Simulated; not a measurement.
# A Hubbard U under G0W0: NaFeN (P6_3mc)

How do the start's gap and the G0W0 gap of NaFeN (P6_3mc) follow the U on Fe d?

Calculated with an electronic-structure code; G0W0 on a series of starts, plane waves, PAW.

In doubt: one-shot GW on d or f shells is unsure, so the values of those runs are not to be relied on.

## Step 1: Set-up

Symmetry: P6_3mc, No. 186, hexagonal system. Conventional cell: a = 2.979 Å, b = 2.979 Å, c = 9.678 Å, α = 90.00°, β = 90.00°, γ = 120.00°. Nearest to Na lie 4 N at 2.55 to 2.95 Å and 3 Fe at 2.91 Å and 6 Na at 2.98 Å. Nearest to Fe lie 3 N at 1.78 Å. Nearest to N lie 3 Fe at 1.78 Å and 4 Na at 2.55 to 2.95 Å. Farther neighbours and most contacts between anions are not listed.

The cell and positions are those that the Materials Project relaxed with its own functionals (PBE, PBE+U or r2SCAN), kept fixed.

## Step 2: Start PBE

G0W0 replaces the xc potential by the self-energy, built once from these orbitals. Only a window of levels is corrected, while the sums run over the empty bands that the input names. This step takes PAW set soft_1 files.

This step: G0W0 on PBE, plane waves, PAW; PAW set soft_1.

Contents of input.yaml:

```yaml
crystal:
  lattice:
    - [2.9791986867, 0.0, 0.0]
    - [-1.4895993434, 2.5800617456, 0.0]
    - [0.0, 0.0, 9.67759076]
  atoms:
    - { symbol: Na, position: [0.66666667, 0.33333333, 0.76069016] }
    - { symbol: Na, position: [0.33333333, 0.66666667, 0.26069016] }
    - { symbol: Fe, position: [0.0, 0.0, 0.51816637] }
    - { symbol: Fe, position: [0.0, 0.0, 0.01816637] }
    - { symbol: "N", position: [0.33333333, 0.66666667, 0.56578347] }
    - { symbol: "N", position: [0.66666667, 0.33333333, 0.06578347] }
kpoints:
  mp_grid: { grid: [6, 6, 2] }
hamiltonian:
  xc: pbe
  pseudopotentials: { kind: paw, paw: { folder: soft_1 } }
scf:
  occupations: { method: fixed }
gw:
  n_empty_bands: 310
  ecut_chi: 150.0
  qp_bands: [v2, c2]
  qp_kpoints: band_edges
  screening: { model: contour_deformation }
```

Command:

```sh
$ dft run input.yaml --threads 2 --pin off --max-ram 92160MiB --backend cuda --events-out ev --progress --plain --runs-dir out --devices 1 --max-vram 13GiB
```

Numbers of over 12 decimals in the logs are rounded to 6 here.

Output:

```text
GPUs: using 1 of 1 available (devices: 1).
Engine: dft, x86_64-unknown-linux-gnu
Pseudopotentials: kind: paw
Pseudopotential: Na, paw, valence charge 9, recommended cutoff 420 eV (normal), soft_1/Na.paw
Pseudopotential: Fe, paw, valence charge 16, recommended cutoff 420 eV (normal), soft_1/Fe.paw
Pseudopotential: N, paw, valence charge 5, recommended cutoff 420 eV (normal), soft_1/N.paw
Functional definition: PBE
  parameter kappa = 0.804
  parameter beta = 0.066725
  exchange = pbe_x(kappa = kappa, mu = beta*pi^2/3)
  correlation = pbe_c(beta = beta)
device memory: the entry about to start is reckoned to put 1.0 GiB on a device that reports 54.4 GiB free (of which the cap on the GPU budget leaves the run 13.0 GiB)
GPU FFT provider: cuFFT
GPU libraries: cuBLAS 13.8.2, cuFFT 12.4.0, cuSOLVER 12.3.4
Crystal: 6 atoms, lattice volume = 74.387 Å³
Basis set: ecut = 420 eV, 1401 PW (Γ)
Bands: 36, of which v1, the nominal top of the filled ones, is band 30 counted from 1 (29 counted from 0)
Symmetry: 12 space group operations
Space group: P63mc (ITA 186), of the structure as read, at distance tolerance 4.2e-5 Å
k-points: 14 of 72
Non-local potential: Na, projectors of the file, l = 0: 3, l = 1: 2, l = 2: 1
Non-local potential: Fe, projectors of the file, l = 0: 3, l = 1: 2, l = 2: 3, l = 3: 1
Non-local potential: N, projectors of the file, l = 0: 2, l = 1: 2, l = 2: 1
PAW form: soft (Blöchl's): semilocal exchange-correlation on the pseudo side does not see the compensation charge
PAW one-centre angular grid: Na, 110 points (default); XC on 64 Gauss nodes
PAW one-centre angular grid: Fe, 590 points (default); XC on 64 Gauss nodes
PAW one-centre angular grid: N, 110 points (default); XC on 64 Gauss nodes
Initial density: superposition of atomic densities (chi_scale 0.1, normalization cell, long waves kept (reshape's long-wave potential 0.09 eV rms))
Initial wavefunctions: pseudopotential atomic-orbital guess
GPU buffer pool allocated for 28800 grid points (all kernels)
GPU transforms: local potential and band sums: pruned to the plane-wave sphere, on 20×20×72
Functional: x = pbe(κ = 0.804, μ = 0.219515), c = pbe(β = 0.066725)
SCF iter   1: F=—  HF=-12703.154675 eV  |F-HF|=—  |Δ(HF+E_count)|=         —  Δρ=8.00e-2  dr2=2.84e0  ethr=3.10e-3  ⟨swp⟩=4.0  Hψ=1466  notcnv=0  defer=27
preconditioner: auto → Resta (q_TF=auto, 2.632 Å⁻¹)  ε∞=5.1  [insulator: Δε(μ)=0.298 eV  Ē_g=13.390 eV  n_scr=26 (ndim 8)  ℏωp=27.2 eV  f_vac=0.000  ε∞_Penn≈5.1]
SCF iter   2: F=—  HF=-12702.767542 eV  |F-HF|=—  |Δ(HF+E_count)|=   3.87e-1  Δρ=7.51e-2  dr2=3.34e0  ethr=3.10e-3  ⟨swp⟩=2.6  Hψ=964  notcnv=0  defer=40
SCF iter   3: F=—  HF=-12702.459567 eV  |F-HF|=—  |Δ(HF+E_count)|=   3.08e-1  Δρ=3.94e-2  dr2=9.50e-1  ethr=3.10e-3  ⟨swp⟩=2.9  Hψ=919  notcnv=0  defer=36
SCF iter   4: F=—  HF=-12702.330346 eV  |F-HF|=—  |Δ(HF+E_count)|=   1.29e-1  Δρ=1.68e-2  dr2=1.72e-1  ethr=1.58e-3  ⟨swp⟩=2.0  Hψ=599  notcnv=0  defer=55
SCF iter   5: F=—  HF=-12702.304445 eV  |F-HF|=—  |Δ(HF+E_count)|=   2.59e-2  Δρ=5.04e-3  dr2=1.80e-2  ethr=2.87e-4  ⟨swp⟩=2.4  Hψ=691  notcnv=0  defer=56
SCF iter   6: F=—  HF=-12702.302903 eV  |F-HF|=—  |Δ(HF+E_count)|=   1.54e-3  Δρ=7.18e-4  dr2=4.13e-4  ethr=3.00e-5  ⟨swp⟩=2.2  Hψ=679  notcnv=0  defer=56
SCF iter   7: F=—  HF=-12702.303047 eV  |F-HF|=—  |Δ(HF+E_count)|=   1.44e-4  Δρ=2.32e-4  dr2=3.66e-5  ethr=6.88e-7  ⟨swp⟩=2.2  Hψ=693  notcnv=0  defer=53
SCF iter   8: F=—  HF=-12702.303056 eV  |F-HF|=—  |Δ(HF+E_count)|=   8.21e-6  Δρ=5.14e-5  dr2=2.58e-6  ethr=6.11e-8  ⟨swp⟩=2.0  Hψ=646  notcnv=0  defer=28
SCF iter   9: F=—  HF=-12702.303056 eV  |F-HF|=—  |Δ(HF+E_count)|=   4.08e-7  Δρ=9.90e-6  dr2=1.16e-7  ethr=4.29e-9  ⟨swp⟩=2.0  Hψ=667  notcnv=0  defer=28
SCF iter  10: F=-12702.303056 eV  HF=-12702.303056 eV  |F-HF|=4.63e-8  |Δ(HF+E_count)|=   3.28e-8  Δρ=8.97e-6  dr2=4.89e-8  ethr=1.67e-10  ⟨swp⟩=7.9  Hψ=1528  notcnv=0
[...]
k-point 0: bands = [... 26 lower, 9.2915, 9.2915, 9.2960, 9.2960, 11.7577, 12.4722, 14.0567, 14.0567, ... 2 higher]
  k-point 1: bands = [... 26 lower, 9.2938, 9.2938, 9.2938, 9.2938, 12.0136, 12.0136, 14.0659, 14.0659, ... 2 higher]
  k-point 2: bands = [... 26 lower, 9.2290, 9.2322, 9.2779, 9.5448, 11.8944, 12.3510, 12.9117, 13.1810, ... 2 higher]
  k-point 13: bands = [... 26 lower, 9.0497, 9.0497, 9.5778, 9.5778, 10.2607, 10.2607, 11.2590, 11.2590, ... 2 higher]
--- G₀W₀: contour deformation, 8 samples at zero and on the imaginary axis and 1 off it, 72 q-points, 310 empty bands' worth ---
  eigenvalues of the whole cell's RPA ε∞ on this k-mesh (on a slab, of 1 + 4πα/V) = 6.0390, 33.6036, 33.6036; static W/v taken at q = 0 is 0.027234
  bands read: the sum over 340 bands ends inside a degenerate multiplet in 2 slots, whose members it reads at an even weight; the widest, k=1: bands 339 to 342 (counted from 1) at 2/4 each
  gw.qp_kpoints: band_edges: 14 of 14 stored k-points solved, in 1 pass; an edge of the gap read off the rows below is read off those points alone
  `?` marks the rows in doubt; gw_qp.tsv's column doubts and the gw_qp event give each row's grounds
    ik  band        ε_KS         Σx   Σc(E_QP)       V_xc       Z   E_QP_lin       E_QP  E_QP is
     0    29      9.2960   -34.4780     4.8468   -30.3167  0.5679     9.9529     9.9816  root ?
     0    30      9.2960   -34.4780     4.8468   -30.3167  0.5679     9.9529     9.9816  root ?
     0    31     11.7577   -21.8950    -2.9864   -25.4701  0.6474    12.3804    12.3464  root
     0    32     12.4722   -13.2982    -4.2137   -17.7984  0.6584    12.7626    12.7587  root
     1    29      9.2938   -34.4654     4.8461   -30.3041  0.5676     9.9497     9.9787  root ?
     1    30      9.2938   -34.4654     4.8461   -30.3041  0.5676     9.9497     9.9787  root ?
     1    31     12.0136   -18.6657    -3.4773   -22.6242  0.6554    12.5138    12.4948  root
     1    32     12.0136   -18.6657    -3.4773   -22.6242  0.6554    12.5138    12.4948  root
     2    29      9.2779   -31.2024     4.1159   -27.6665  0.5821     9.8370     9.8580  root ?
     2    30      9.5448   -30.9226     3.7142   -27.7658  0.5989    10.0878    10.1023  root ?
     2    31     11.8944   -20.7018    -3.1305   -24.3716  0.6481    12.4562    12.4336  root
     2    32     12.3510   -15.8152    -4.3779   -20.5593  0.6554    12.7230    12.7172  root
     3    29      9.4393   -31.1444     3.9005   -27.8149  0.5925     9.9931    10.0104  root ?
     3    30      9.4393   -31.1444     3.9005   -27.8149  0.5925     9.9931    10.0104  root ?
     3    31     12.1149   -18.1068    -3.6851   -22.2414  0.6523    12.5769    12.5644  root
     3    32     12.1149   -18.1068    -3.6851   -22.2414  0.6523    12.5769    12.5644  root
     4    29      9.3495   -25.7728     2.4485   -23.7031  0.6228     9.7205     9.7283  root
     4    30      9.6576   -26.7027     1.8538   -25.2887  0.6326    10.0904    10.0973  root
     4    31     11.1076   -22.6967    -3.1666   -26.4263  0.6263    11.6979    11.6706  root
     4    32     11.3278   -23.8248    -3.1485   -27.5528  0.6166    11.9349    11.9073  root
     5    29      9.5390   -26.7054     2.1633   -24.9730  0.6279     9.9622     9.9699  root
     5    30      9.5390   -26.7054     2.1633   -24.9730  0.6279     9.9622     9.9699  root
[...]
6    29      9.3253   -34.6037     4.5717   -30.7409  0.5781    10.0092    10.0342  root ?
     6    30      9.3258   -34.5966     4.5621   -30.7429  0.5782    10.0094    10.0344  root ?
[...]
7    29      9.3255   -34.6000     4.5667   -30.7419  0.5781    10.0093    10.0343  root ?
     7    30      9.3255   -34.6000     4.5667   -30.7419  0.5781    10.0093    10.0343  root ?
[...]
10    29      9.2263   -32.9300     4.2061   -29.3779  0.5788     9.8552     9.8803  root ?
    10    30      9.2408   -32.5926     4.1902   -29.0397  0.5810     9.8545     9.8781  root ?
[...]
11    29      9.2328   -32.7092     4.1712   -29.1821  0.5798     9.8525     9.8769  root ?
    11    30      9.2328   -32.7092     4.1712   -29.1821  0.5798     9.8525     9.8769  root ?
[...]
12    32     10.2612   -24.8198    -3.7250   -29.3543  0.6168    11.0654    11.0707  root
    13    29      9.5778   -29.9869     3.5901   -26.9029  0.6080    10.0725    10.0838  root
    13    30      9.5778   -29.9869     3.5901   -26.9029  0.6080    10.0725    10.0838  root
    13    31     10.2607   -24.8420    -3.7156   -29.3675  0.6168    11.0654    11.0707  root
    13    32     10.2607   -24.8420    -3.7156   -29.3675  0.6168    11.0654    11.0707  root
[key lines of the parts left out:]
SCF converged after 10 iterations
Free energy (F): -12702.303056 eV
Fermi energy:    9.924069 eV
```

Wall time 29 s (1 × NVIDIA H100 80GB HBM3 (shared by 6 runs) with 2 threads of AMD EPYC 7R13 (Zen 3), shared host); peak memory 1.4 GiB; 42 s of CPU time.

The column dr2 measures how far the density is from self-consistency, as an energy; F and HF (Harris–Foulkes) agree once it is small.

Numbers from this step:

* bands summed: 340
* RPA ε∞ on this mesh (eigenvalues): 6.039, 33.60, 33.60
* plane waves in the screening matrix: 289
* q-points in the mesh: 72
* G0W0 gap on the mesh: 0.7010 eV
* k of the valence top: 0.1667, 0.1667, 0
* k of the conduction bottom: 0.3333, 0.3333, -0.5
* starting gap on the mesh: 0.3366 eV
* Z at the valence top: 0.6311
* Z at the conduction bottom: 0.6168
* least direct G0W0 gap on the computed points: 0.9845 eV

The gap on the mesh goes from 0.34 eV to 0.70 eV, a correction of +0.36 eV. Between the two edge states, bare exchange in place of the xc potential would open the gap by 6.35 eV, and correlation takes back 5.99 eV.

## Step 3: Start PBE+U(Fe-d,1)

A Hubbard term shifts the chosen shell in the start, and with it the screening and the orbitals.

This step: G0W0 on PBE+U, plane waves, PAW; PAW set soft_1.

input.yaml, as its differences from that of step 2:

```diff
@@ -16,2 +16,5 @@
   xc: pbe
+  hubbard:
+    projectors: ortho-atomic
+    sites: [{ species: Fe, l: d, u_eff: 1.0 }]
   pseudopotentials: { kind: paw, paw: { folder: soft_1 } }
```

Output:

```text
GPUs: using 1 of 1 available (devices: 1).
[...]
GPU FFT provider: cuFFT
GPU libraries: cuBLAS 13.8.2, cuFFT 12.4.0, cuSOLVER 12.3.4
Crystal: 6 atoms, lattice volume = 74.387 Å³
Basis set: ecut = 420 eV, 1401 PW (Γ)
Bands: 36, of which v1, the nominal top of the filled ones, is band 30 counted from 1 (29 counted from 0)
[... 1 set-up line left out ...]
[...]
k-points: 14 of 72
[...]
GPU buffer pool allocated for 28800 grid points (all kernels)
[...]
SCF iter   1: F=—  HF=-12700.974635 eV  |F-HF|=—  |Δ(HF+E_count)|=         —  Δρ=8.41e-2  dr2=3.36e0  ethr=3.10e-3  ⟨swp⟩=3.9  Hψ=1464  notcnv=0  defer=26
[...]
SCF iter  10: F=-12700.294883 eV  HF=-12700.294883 eV  |F-HF|=2.56e-8  |Δ(HF+E_count)|=   6.73e-9  Δρ=6.27e-6  dr2=2.40e-8  ethr=1.67e-10  ⟨swp⟩=7.7  Hψ=1480  notcnv=0
SCF 1 converged in 10 iterations: F = -12700.294883 eV  dr2 = 2.40e-8
[...]
6    30      9.1622   -34.8120     4.6728   -31.0170  0.5798    10.0013    10.0400  root ?
[...]
7    29      9.1619   -34.8153     4.6772   -31.0161  0.5797    10.0012    10.0399  root ?
     7    30      9.1619   -34.8153     4.6772   -31.0161  0.5797    10.0012    10.0399  root ?
[...]
10    29      9.0860   -32.6639     4.2285   -29.2171  0.5862     9.8367     9.8678  root ?
    10    30      9.1068   -31.6351     3.9587   -28.4106  0.5922     9.8146     9.8411  root ?
[...]
11    29      9.0980   -31.9368     4.0252   -28.6596  0.5902     9.8183     9.8462  root ?
    11    30      9.0980   -31.9368     4.0252   -28.6596  0.5902     9.8183     9.8462  root ?
[...]
13    29      9.4540   -29.8425     3.6137   -26.8506  0.6162    10.0617    10.0759  root
    13    30      9.4540   -29.8425     3.6137   -26.8506  0.6162    10.0617    10.0759  root
    13    31     10.2883   -24.5219    -3.8170   -29.1384  0.6224    11.1416    11.0878  root
    13    32     10.2883   -24.5219    -3.8170   -29.1384  0.6224    11.1416    11.0878  root
[key lines of the parts left out:]
SCF converged after 10 iterations
Free energy (F): -12700.294883 eV
Fermi energy:    9.862411 eV
```

Run time: 40 s. Hardware: 1 × NVIDIA H100 80GB HBM3 (shared by 6 runs) with 2 threads; peak memory 1.4 GiB.

This step gave:

- bands summed: 340
- RPA ε∞ on this mesh (eigenvalues): 5.895, 28.80, 28.80
- plane waves in the screening matrix: 289
- q-points in the mesh: 72
- G0W0 gap on the mesh: 0.6995 eV
- k of the valence top: 0.1667, 0.1667, 0
- k of the conduction bottom: 0.3333, 0.3333, -0.5
- starting gap on the mesh: 0.4259 eV
- Z at the valence top: 0.6381
- Z at the conduction bottom: 0.6224
- least direct G0W0 gap on the computed points: 1.010 eV

Against the run with 6×6×2 mesh, 310 empty bands, screening to 150 eV, PAW set soft_1 files on PBE, the gap moves by −0.002 eV, while the start moved by +0.09 eV.

## Step 4: Start PBE+U(Fe-d,4)

input.yaml, as its differences from that of step 3:

```diff
@@ -18,3 +18,3 @@
     projectors: ortho-atomic
-    sites: [{ species: Fe, l: d, u_eff: 1.0 }]
+    sites: [{ species: Fe, l: d, u_eff: 4.0 }]
   pseudopotentials: { kind: paw, paw: { folder: soft_1 } }
```

Output:

```text
GPUs: using 1 of 1 available (devices: 1).
[...]
GPU FFT provider: cuFFT
GPU libraries: cuBLAS 13.8.2, cuFFT 12.4.0, cuSOLVER 12.3.4
Crystal: 6 atoms, lattice volume = 74.387 Å³
Basis set: ecut = 420 eV, 1401 PW (Γ)
Bands: 36, of which v1, the nominal top of the filled ones, is band 30 counted from 1 (29 counted from 0)
[... 1 set-up line left out ...]
[...]
k-points: 14 of 72
[...]
3    29      8.9137   -30.4775     3.9635   -27.5815  0.6075     9.9329     9.9812  root
[...]
13    29      9.0369   -27.7859     3.1733   -25.4833  0.6322     9.8823     9.9076  root
    13    30      9.0369   -27.7859     3.1733   -25.4833  0.6322     9.8823     9.9076  root
    13    31     10.3336   -23.7925    -3.0486   -27.7960  0.6245    11.3360    11.2885  root
    13    32     10.3336   -23.7925    -3.0486   -27.7960  0.6245    11.3360    11.2885  root
[key lines of the parts left out:]
SCF converged after 10 iterations
Free energy (F): -12694.477970 eV
Fermi energy:    9.628512 eV
```

Wall time 44 s (1 × NVIDIA H100 80GB HBM3 (shared by 6 runs) with 2 threads); peak memory 1.4 GiB; 71 s of CPU time.

This step gave:

```yaml
bands_summed: 340
rpa_eps_infinity_on_this_mesh_eigenvalues: 5.891, 26.32, 26.32
plane_waves_in_the_screening_matrix: 289
g0w0_gap_on_the_mesh: 0.8412 eV
k_of_the_valence_top: 0.1667, 0.1667, 0
k_of_the_conduction_bottom: 0, -0.5, 0
starting_gap_on_the_mesh: 0.7051 eV
least_direct_g0w0_gap_on_the_computed_points: 1.381 eV
```

Against the run with 6×6×2 mesh, 310 empty bands, screening to 150 eV, PAW set soft_1 files on PBE+U(Fe-d,1), the gap moves by +0.14 eV, while the start moved by +0.28 eV.

## Step 5: Start PBE+U(Fe-d,5)

input.yaml, as its differences from that of step 4:

```diff
@@ -18,3 +18,3 @@
     projectors: ortho-atomic
-    sites: [{ species: Fe, l: d, u_eff: 4.0 }]
+    sites: [{ species: Fe, l: d, u_eff: 5.0 }]
   pseudopotentials: { kind: paw, paw: { folder: soft_1 } }
```

Output:

```text
GPUs: using 1 of 1 available (devices: 1).
[...]
GPU FFT provider: cuFFT
GPU libraries: cuBLAS 13.8.2, cuFFT 12.4.0, cuSOLVER 12.3.4
Crystal: 6 atoms, lattice volume = 74.387 Å³
Basis set: ecut = 420 eV, 1401 PW (Γ)
Bands: 36, of which v1, the nominal top of the filled ones, is band 30 counted from 1 (29 counted from 0)
[... 1 set-up line left out ...]
[...]
k-points: 14 of 72
[...]
10    32     10.3926   -23.2358    -2.6646   -26.8046  0.6261    11.3786    11.2968  root ?
[...]
13    29      8.9402   -25.7059     2.3991   -24.0793  0.6313     9.6881     9.7127  root
    13    30      8.9402   -25.7059     2.3991   -24.0793  0.6313     9.6881     9.7127  root
    13    31     10.2866   -23.8441    -2.5287   -27.3891  0.6201    11.3662    11.3030  root
    13    32     10.2866   -23.8441    -2.5287   -27.3891  0.6201    11.3662    11.3030  root
[key lines of the parts left out:]
SCF converged after 11 iterations
Free energy (F): -12692.633065 eV
Fermi energy:    9.529163 eV
```

Wall time 48 s (1 × NVIDIA H100 80GB HBM3 (shared by 6 runs) with 2 threads); peak memory 1.4 GiB; 79 s of CPU time.

Numbers from this step:

```
bands summed                                 : 340
RPA ε∞ on this mesh (eigenvalues)            : 6.251, 31.62, 31.62
plane waves in the screening matrix          : 289
G0W0 gap on the mesh                         : 0.7688 eV
k of the valence top                         : 0.1667, 0.1667, 0
k of the conduction bottom                   : 0, -0.5, 0
starting gap on the mesh                     : 0.7127 eV
least direct G0W0 gap on the computed points : 1.346 eV
```

Against the run with 6×6×2 mesh, 310 empty bands, screening to 150 eV, PAW set soft_1 files on PBE+U(Fe-d,4), the gap moves by −0.07 eV.

## Step 6: The series

All with 6×6×2 mesh, 310 empty bands, screening to 150 eV, PAW set soft_1 files. Times are wall times on 1 × NVIDIA H100 80GB HBM3 (shared by 6 runs) with 2 threads of AMD EPYC 7R13 (Zen 3), shared host, good to a factor of about two.

| U on Fe d (eV) | starting gap (eV) | G0W0 gap (eV) | shift (eV) | mean RPA ε∞ | time |
| --- | --- | --- | --- | --- | --- |
| 0 | 0.34 | 0.70 | +0.36 | 24.42 | 29 s |
| 1 | 0.43 | 0.70 | +0.27 | 21.16 | 40 s |
| 4 | 0.71 | 0.84 | +0.14 | 19.51 | 44 s |
| 5 | 0.71 | 0.77 | +0.06 | 23.17 | 48 s |

## Step 7: Summary of results

```json
{
  "PBE": "start 0.34 eV, G0W0 0.70 eV",
  "PBE+U(Fe-d,1)": "start 0.43 eV, G0W0 0.70 eV",
  "PBE+U(Fe-d,4)": "start 0.71 eV, G0W0 0.84 eV",
  "PBE+U(Fe-d,5)": "start 0.71 eV, G0W0 0.77 eV",
  "known limits": "not at the basis limit; no spin polarisation; d states lean on the start; coarse k mesh"
}
```

What this shows: From 0 to 5 eV the starting gap changes by +0.38 eV and the G0W0 gap by +0.07 eV, while the mean ε∞ goes from 24.42 to 23.17. The correction stays positive over the whole series, so no start here reproduces itself. Bands and cutoff are finite, so the gap is not at the basis limit. The miss can reach some tenths of an eV and take either sign; the mesh is an error of its own. The 6×6×2 mesh is coarse for this cell (its supercell is 18 Å along the shortest edge). The RPA ε∞ on it, from the PBE start, is 6.04 and 33.60; such meshes misread the long-range screening, most where the gap is narrow. The runs have no spin polarisation. For a closed low-spin shell that is the natural state; where a d or f shell is open it is a constraint, and the gap is then not the crystal's own. With d states at the gap, one-shot GW leans hard on its start.

[Paths, hosts, dates, memory and timing lines, banners, echoed tables and standing remarks are left out of the program output.]

[Logs are printed without paths, hosts, clocks, repeated set-up lines and the standing remarks that a program may print on its own settings, such as how far it seeks lower states.]

[Runs of the session that timed out or met a known fault of the program may be left out.]

[Cells called generated may have been cut or substituted from an entry of the Crystallography Open Database or the Materials Project.]

[Hosts, paths, dates, database ids (printed as entryN), source tags and the programs' standing remarks are cut or masked in the printed files.]
